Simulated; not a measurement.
**Lattice dynamics of O (R-3m, 2 atoms in the cell)**

Wanted: phonon frequencies of O (R-3m, 2 atoms in the cell) and what follows from them.

Program: an electronic-structure code. Level of theory: DFT PBEsol, scalar-relativistic, plane waves, PseudoDojo norm-conserving pseudopotentials. Results are calculated unless marked as measured.

### 1. The structure

Symmetry: R-3m, No. 166, trigonal system. The conventional cell has a = 2.847 Å, b = 2.847 Å, c = 10.225 Å, α = 90.00°, β = 90.00°, γ = 120.00°. Nearest to O lie 1 O at 1.18 Å.

Structure file:

```cif
data_structure
_symmetry_space_group_name_H-M 'R-3m:H'
_symmetry_Int_Tables_number 166
_cell_length_a 2.8467
_cell_length_b 2.8467
_cell_length_c 10.2249
_cell_angle_alpha 90.000
_cell_angle_beta 90.000
_cell_angle_gamma 120.000
_cell_volume 71.76
loop_
_atom_site_label
_atom_site_type_symbol
_atom_site_symmetry_multiplicity
_atom_site_Wyckoff_symbol
_atom_site_fract_x
_atom_site_fract_y
_atom_site_fract_z
_atom_site_occupancy
O1 O 6 c 0.33333 0.66667 0.72437 1
```

### 2. Rough relaxation

The start is far from rest, so a relaxation with loose tolerances brings it close first.

Input file input.yaml:

```yaml
crystal:
  lattice:
    - [1.42335, 0.8217715057, 3.4083]
    - [-1.42335, 0.8217715057, 3.4083]
    - [0.0, -1.6435430113, 3.4083]
  atoms:
    - { symbol: O, position: [0.0577, 0.0577, 0.0577], spin: 0.59 }
    - { symbol: O, position: [0.9423, 0.9423, 0.9423], spin: 0.59 }
kpoints:
  mp_grid: { grid: [9, 9, 9] }
hamiltonian:
  xc: pbesol
  pseudopotentials: { kind: nc, accuracy: standard }
scf:
  occupations: { method: gaussian, width: 0.1 }
output:
  forces: true
  stress: true
  eigenvalues: true
  populations: true
magnetization:
  spin_polarized: true
relax:
  adjacent_minimum: "off"
  f_tol: 0.05
  max_steps: 80
  cell: { stress_tol: 0.5 }
```

Run with:

```console
$ dft run input.yaml --threads 4 --pin off --max-ram 7168MiB --backend cpu --events-out ev --progress --plain --runs-dir out
```

Numbers of over 12 decimals in the logs are rounded to 6 here.

Log:

```text
The last accepted step is kept in <dir> (removed where the run ends without a failure and the disk answers)
Engine: dft, aarch64-unknown-linux-gnu
Pseudopotentials: kind: nc
[...]
- [1.775996, 1.025372, 3.943121]
    - [-1.775996, 1.025372, 3.943121]
    - [0, -2.050744, 3.943121]
  atoms:
    - { symbol: O, position: [0.051084, 0.051084, 0.051084] }
    - { symbol: O, position: [0.948916, 0.948916, 0.948916] }
--- Löwdin populations: 2 sites ---
  site symbol       q [e]    m [muB]
     0      O      5.9468     0.9955
     1      O      5.9468     0.9955
  spilling = 0.008861 (of n_electrons = 12.000000)
[key lines of the parts left out:]
SCF converged after 4 iterations
Magnetization: 2.0000 μB (7.0000 up, 5.0000 down)
Free energy (F): -892.709723 eV
Fermi energy:    -1.288534 eV
P = ⅓ Tr σ = 0.1828 GPa (1.828 kbar)
```

Run time: 49 s. Hardware: 4 threads of Arm Neoverse V1, shared host; peak memory 0.62 GiB.

Relaxation path:

```
step  energy less that of the first step (eV)  largest force component (eV/Å)  pressure (GPa)  volume (Å³)
   1                                   0.0000                          2.1248           12.68        23.92
   2                                  -0.1312                          0.5877            4.83        27.13
   3                                  -0.1750                          0.0684            0.80        30.45
   4                                  -0.1767                          0.0349           -0.10        31.38
  5*                                  -0.2091                          0.0368            1.63        31.38
   6                                  -0.2267                          0.0440            1.07        33.39
   7                                  -0.2395                          0.0691            0.26        37.26
   8                                  -0.2394                          0.0327            0.05        37.81
  9*                                  -0.2509                          0.0329            0.58        37.81
  10                                  -0.2558                          0.0090            0.33        39.93
  11                                  -0.2559                          0.1532            0.05        44.59
  12                                  -0.2576                          0.0083            0.00        43.08
 13*                                  -0.2624                          0.0083            0.18        43.08
```

Relaxation steps marked * repeat the geometry before them on a plane-wave basis chosen anew for their cell, so energy and pressure can jump there.

Forces are held to the 12 operations that the run works with; a distortion that breaks them can't arise in this run.

```
     cell as run  before  after   change
           a (Å)   3.784  4.445  +17.5 %
           b (Å)   3.784  4.445  +17.5 %
           c (Å)   3.784  4.445  +17.5 %
           α (°)   44.19  47.11   +6.6 %
           β (°)   44.19  47.11   +6.6 %
           γ (°)   44.19  47.11   +6.6 %
volume (Å³/atom)   11.96  21.54  +80.1 %
```

The atoms that moved most (Å, as changes of fractional coordinates times the final cell):

```
atom     dx     dy      dz  length
  O1  0.000  0.000  -0.078   0.078
  O2  0.000  0.000   0.078   0.078
```

Final coordinates:

```cif
data_structure
_symmetry_space_group_name_H-M 'P 1'
_symmetry_Int_Tables_number 1
_cell_length_a 4.4445
_cell_length_b 4.4445
_cell_length_c 4.4445
_cell_angle_alpha 47.105
_cell_angle_beta 47.105
_cell_angle_gamma 47.105
_cell_volume 43.08
loop_
_atom_site_label
_atom_site_type_symbol
_atom_site_fract_x
_atom_site_fract_y
_atom_site_fract_z
_atom_site_occupancy
O1 O 0.05108 0.05108 0.05108 1
O2 O 0.94892 0.94892 0.94892 1
```

Numbers from this step:

| Item | Value |
| --- | --- |
| magnetization | 2.000 μB |
| absolute magnetization | 2.043 μB |
| site moments | 0.5599, 0.5599 μB |
| pressure | 0.1828 GPa |
| gap on the k-mesh | 1.621 eV |
| volume per atom | 21.54 Å³ |
| gap by spin | 6.314, 6.450 eV |
| direct gap on mesh | 1.665 eV |

In this step the volume went from 11.96 to 21.54 Å³/atom.

### 3. Bringing the structure to rest

Harmonic phonons are second derivatives at a point where the forces vanish, and they are wanted at zero stress, so atoms and cell are relaxed first.

input.yaml, the sections that differ from step 2:

```yaml
crystal:
  lattice:
    - [1.77599621, 1.0253718899, 3.9431214856]
    - [-1.77599621, 1.0253718899, 3.9431214856]
    - [0.0, -2.0507437798, 3.9431214856]
  atoms:
    - { symbol: O, position: [0.0510837163, 0.0510837163, 0.0510837163], spin: 0.62 }
    - { symbol: O, position: [0.9489162837, 0.9489162837, 0.9489162837], spin: 0.62 }
scf:
  occupations: { method: gaussian, width: 0.02 }
relax:
  adjacent_minimum: "off"
  f_tol: 0.005
  max_steps: 80
  cell: { stress_tol: 0.05 }
# kpoints, hamiltonian, output, magnetization: as in step 2
```

Log:

```text
[...]
Crystal: 2 atoms, lattice volume = 43.084 Å³
Basis set: ecut = 1142.878222 eV, 3747 PW (Γ), exchange–correlation on 100×100×100 points (8 copies of the dense FFT grid, shifted against one another)
Bands: 11, of which v1, the nominal top of the filled ones, is band 6 counted from 1 (5 counted from 0)
Symmetry: 12 space group operations
[...]
- [1.891136, 1.091848, 4.059389]
    - [-1.891136, 1.091848, 4.059389]
    - [0, -2.183696, 4.059389]
  atoms:
    - { symbol: O, position: [0.049614, 0.049614, 0.049614] }
    - { symbol: O, position: [0.950386, 0.950386, 0.950386] }
--- Löwdin populations: 2 sites ---
  site symbol       q [e]    m [muB]
     0      O      5.9462     0.9954
     1      O      5.9462     0.9954
  spilling = 0.008974 (of n_electrons = 12.000000)
[key lines of the parts left out:]
SCF converged after 5 iterations
Magnetization: 2.0000 μB (7.0000 up, 5.0000 down)
Free energy (F): -892.714500 eV
Fermi energy:    -1.902437 eV
P = ⅓ Tr σ = 0.0280 GPa (0.280 kbar)
```

Elapsed: 49 s, on 4 threads; peak memory 0.76 GiB.

Relaxation path:

```
step  energy less that of the first step (eV)  largest force component (eV/Å)  pressure (GPa)  volume (Å³)
   1                                   0.0000                          0.0083            0.18        43.08
   2                                  -0.0005                          0.0013            0.16        43.64
   3                                   0.0009                          0.4173           -0.69        48.34
   4                                  -0.0015                          0.0080            0.02        45.90
   5                                  -0.0014                          0.0033            0.00        46.62
  6*                                  -0.0033                          0.0032            0.09        46.62
   7                                  -0.0036                          0.0042            0.06        48.14
   8                                  -0.0028                          0.0108           -0.01        50.61
   9                                  -0.0030                          0.0005            0.00        50.29
 10*                                  -0.0048                          0.0004            0.03        50.29
```

Relaxation steps marked * repeat the geometry before them on a plane-wave basis chosen anew for their cell, so energy and pressure can jump there. Relaxation step 3 was tried and not accepted.

Forces are held to the 12 operations that the run works with; a distortion that breaks them can't arise in this run.

```
conventional cell, symmetrised  before   after   change
                         a (Å)   3.552   3.782   +6.5 %
                         b (Å)   3.552   3.782   +6.5 %
                         c (Å)  11.829  12.178   +2.9 %
              volume (Å³/atom)   21.54   25.15  +16.7 %
```

The atoms that moved most (Å, as changes of fractional coordinates times the final cell):

```
atom     dx     dy      dz  length
  O1  0.000  0.000  -0.018   0.018
  O2  0.000  0.000   0.018   0.018
```

The relaxed structure:

```xyz
2
Lattice="1.8911 1.0918 4.0594 -1.8911 1.0918 4.0594 0.0000 -2.1837 4.0594" Properties=species:S:1:pos:R:3 pbc="T T T"
O     0.0000    0.0000    0.6042
O     0.0000    0.0000   11.5740
```

Numbers from this step:

```
site moments       : 0.5596, 0.5596 μB
pressure           : 0.02798 GPa
gap on the k-mesh  : 1.820 eV
volume per atom    : 25.15 Å³
gap by spin        : 6.046, 6.682 eV
direct gap on mesh : 1.846 eV
```

In this step the volume went from 21.54 to 25.15 Å³/atom.

### 4. Bringing the structure to rest

The relaxation is repeated from its end on the same settings, as a check that it has come to rest.

input.yaml, the sections that differ from step 3:

```yaml
crystal:
  lattice:
    - [1.8911362696, 1.0918480343, 4.0593888983]
    - [-1.8911362696, 1.0918480343, 4.0593888983]
    - [0.0, -2.1836960686, 4.0593888983]
  atoms:
    - { symbol: O, position: [0.0496142377, 0.0496142377, 0.0496142377], spin: 0.62 }
    - { symbol: O, position: [0.9503857623, 0.9503857623, 0.9503857623], spin: 0.62 }
output:
  forces: true
  stress: true
  eigenvalues: true
  populations: true
  write_density: true
  write_potential: true
  elf: true
  volumetric_format: npy
# kpoints, hamiltonian, scf, magnetization, relax: as in step 3
```

Log:

```text
[...]
Crystal: 2 atoms, lattice volume = 50.292 Å³
Basis set: ecut = 1142.878222 eV, 4463 PW (Γ), exchange–correlation on 108×108×108 points (8 copies of the dense FFT grid, shifted against one another)
Bands: 11, of which v1, the nominal top of the filled ones, is band 6 counted from 1 (5 counted from 0)
Symmetry: 12 space group operations
[...]
- [1.891136, 1.091848, 4.0593888983]
    - [-1.891136, 1.091848, 4.0593888983]
    - [0.0, -2.183696, 4.0593888983]
  atoms:
    - { symbol: O, position: [0.049614, 0.049614, 0.049614] }
    - { symbol: O, position: [0.950386, 0.950386, 0.950386] }
--- Löwdin populations: 2 sites ---
  site symbol       q [e]    m [muB]
     0      O      5.9462     0.9954
     1      O      5.9462     0.9954
  spilling = 0.008974 (of n_electrons = 12.000000)
[key lines of the parts left out:]
SCF converged after 5 iterations
Magnetization: 2.0000 μB (7.0000 up, 5.0000 down)
Free energy (F): -892.714500 eV
Fermi energy:    -1.902434 eV
P = ⅓ Tr σ = 0.0280 GPa (0.280 kbar)
```

The job ended after 13 s (4 threads; peak memory 0.73 GiB; 49 s of CPU time).

Little changed from the start: no atom moved by 0.005 Å and no cell edge by 0.1 %.

In this step the volume went from 25.15 to 25.15 Å³/atom.

### 5. Relaxing to small forces for the phonons

Phonons need a cell at rest on their own settings, so the relaxation is repeated with tight tolerances on forces and stress on the k mesh and occupations of the first response run.

input.yaml: that of step 4 with these lines changed.

```diff
@@ -28,4 +28,4 @@
   adjacent_minimum: "off"
-  f_tol: 0.005
-  max_steps: 80
-  cell: { stress_tol: 0.05 }
+  f_tol: 0.001
+  max_steps: 60
+  cell: { stress_tol: 0.01 }
```

Log:

```text
[...]
Crystal: 2 atoms, lattice volume = 50.292 Å³
Basis set: ecut = 1142.878222 eV, 4463 PW (Γ), exchange–correlation on 108×108×108 points (8 copies of the dense FFT grid, shifted against one another)
Bands: 11, of which v1, the nominal top of the filled ones, is band 6 counted from 1 (5 counted from 0)
Symmetry: 12 space group operations
[...]
- [1.955141, 1.128801, 3.997758]
    - [-1.955141, 1.128801, 3.997758]
    - [0, -2.257602, 3.997758]
  atoms:
    - { symbol: O, position: [0.050377, 0.050377, 0.050377] }
    - { symbol: O, position: [0.949623, 0.949623, 0.949623] }
--- Löwdin populations: 2 sites ---
  site symbol       q [e]    m [muB]
     0      O      5.9460     0.9953
     1      O      5.9460     0.9953
  spilling = 0.009008 (of n_electrons = 12.000000)
[key lines of the parts left out:]
SCF converged after 6 iterations
Magnetization: 2.0000 μB (7.0000 up, 5.0000 down)
Free energy (F): -892.714976 eV
Fermi energy:    -2.078853 eV
P = ⅓ Tr σ = 0.0034 GPa (0.034 kbar)
```

The job ended after 1.9 min (4 threads; peak memory 0.75 GiB; 7.5 min of CPU time).

Relaxation path:

```
step  energy less that of the first step (eV)  largest force component (eV/Å)  pressure (GPa)  volume (Å³)
   1                                   0.0000                          0.0003            0.03        50.29
   2                                   0.0000                          0.0001            0.03        50.39
   3                                   0.0001                          0.0014           -0.01        51.62
   4                                   0.0001                          0.0003           -0.01        51.51
   5                                   0.0010                          0.3685            0.46        51.46
   6                                   0.0001                          0.0009            0.00        51.47
   7                                   0.0000                          0.0067            0.01        51.19
   8                                   0.0000                          0.0052            0.01        51.16
   9                                   0.0000                          0.0006            0.00        51.21
 10*                                  -0.0003                          0.0006            0.02        51.21
  11                                  -0.0003                          0.0029            0.01        51.64
  12                                  -0.0002                          0.0090           -0.01        52.16
  13                                  -0.0001                          0.0963            0.12        52.23
  14                                  -0.0001                          0.0000            0.00        52.18
  15                                  -0.0001                          0.0022            0.00        52.33
  16                                  -0.0001                          0.0022            0.00        52.43
  17                                  -0.0001                          0.0006            0.00        52.44
 18*                                  -0.0004                          0.0006            0.01        52.44
  19                                  -0.0004                          0.0085            0.02        52.56
  20                                  -0.0004                          0.0054            0.01        52.81
  21                                  -0.0003                          0.0007            0.00        52.94
 22*                                  -0.0005                          0.0007            0.00        52.94
```

Relaxation steps marked * repeat the geometry before them on a plane-wave basis chosen anew for their cell, so energy and pressure can jump there. Relaxation steps 5, 13 were tried and not accepted.

The run keeps the 12 symmetry operations that it works with, so distortions that break them were not tested.

```
conventional cell, symmetrised  before   after  change
                         a (Å)   3.782   3.910  +3.4 %
                         b (Å)   3.782   3.910  +3.4 %
                         c (Å)  12.178  11.993  -1.5 %
              volume (Å³/atom)   25.15   26.47  +5.3 %
```

The relaxed structure:

```cif
data_structure
_symmetry_space_group_name_H-M 'P 1'
_symmetry_Int_Tables_number 1
_cell_length_a 4.5912
_cell_length_b 4.5912
_cell_length_c 4.5912
_cell_angle_alpha 50.409
_cell_angle_beta 50.409
_cell_angle_gamma 50.409
_cell_volume 52.94
loop_
_atom_site_label
_atom_site_type_symbol
_atom_site_fract_x
_atom_site_fract_y
_atom_site_fract_z
_atom_site_occupancy
O1 O 0.05038 0.05038 0.05038 1
O2 O 0.94962 0.94962 0.94962 1
```

This step gave:

- pressure: 0.003418 GPa
- gap on the k-mesh: 1.879 eV
- volume per atom: 26.47 Å³
- gap by spin: 5.960, 6.759 eV
- direct gap on mesh: 1.893 eV

Spin density in the ac plane of the cell as run, not the conventional one, at fractional y = 0.050, with atoms of O within 0.2 Å of it.

Ten even steps from '0' (0.0 e/Å³) to '9' (1.3 e/Å³), each cell a mean:
```
04820000000494
20210000000169
41000000000014
11000000000000
00000000000000
00000000000000
00000000000000
00000000000000
00000000000000
00000000000000
10000000000012
60000000000028
72000000001104
27610000001420
```
Columns run along a (4.6 Å), rows up along c (4.6 Å). Atoms in or near the plane, at fractional coordinates: O at (0.05, 0.05).

Valence density in the ac plane of the cell as run, not the conventional one, at fractional y = 0.050, with atoms of O within 0.2 Å of it. It is the smooth field of the valence electrons, not physical close to the nuclei.

Ten even steps from '0' (0.0 e/Å³) to '9' (5.1 e/Å³), each cell a mean:
```
67720000001498
53310000000269
42100000000024
11000000000001
00000000000000
00000000000000
00000000000000
00000000000000
00000000000000
00000000000000
10000000000012
84000000000137
98400000001237
99810000001456
```
Columns run along a (4.6 Å), rows up along c (4.6 Å). Atoms in or near the plane, at fractional coordinates: O at (0.05, 0.05).

ELF in the ac plane of the cell as run, not the conventional one, at fractional y = 0.050, with atoms of O within 0.2 Å of it. It is the smooth field of the valence electrons, not physical close to the nuclei.

Ten even steps from '0' (0.00) to '9' (0.89), each cell a mean:
```
87998500169987
87799720037998
97467630003899
98523420000379
88621100000036
46630000000001
01220000000000
00000000002320
20000000014675
63100000013798
97400002322699
89841002665479
35973001688777
43896200489988
```
Columns run along a (4.6 Å), rows up along c (4.6 Å). Atoms in or near the plane, at fractional coordinates: O at (0.05, 0.05).

The largest force component left is 0.71 meV/Å and the pressure is 0.003 GPa, within the tolerances set. The cell now holds 26.47 Å³/atom.

(Part 1 of 3 ends here.)

[Logs are printed without paths, hosts, clocks, repeated set-up lines and the standing remarks that a program may print on its own settings, such as how far it seeks lower states.]

[Hosts, paths, dates, database ids (printed as entryN), source tags and the programs' standing remarks are cut or masked in the printed files.]
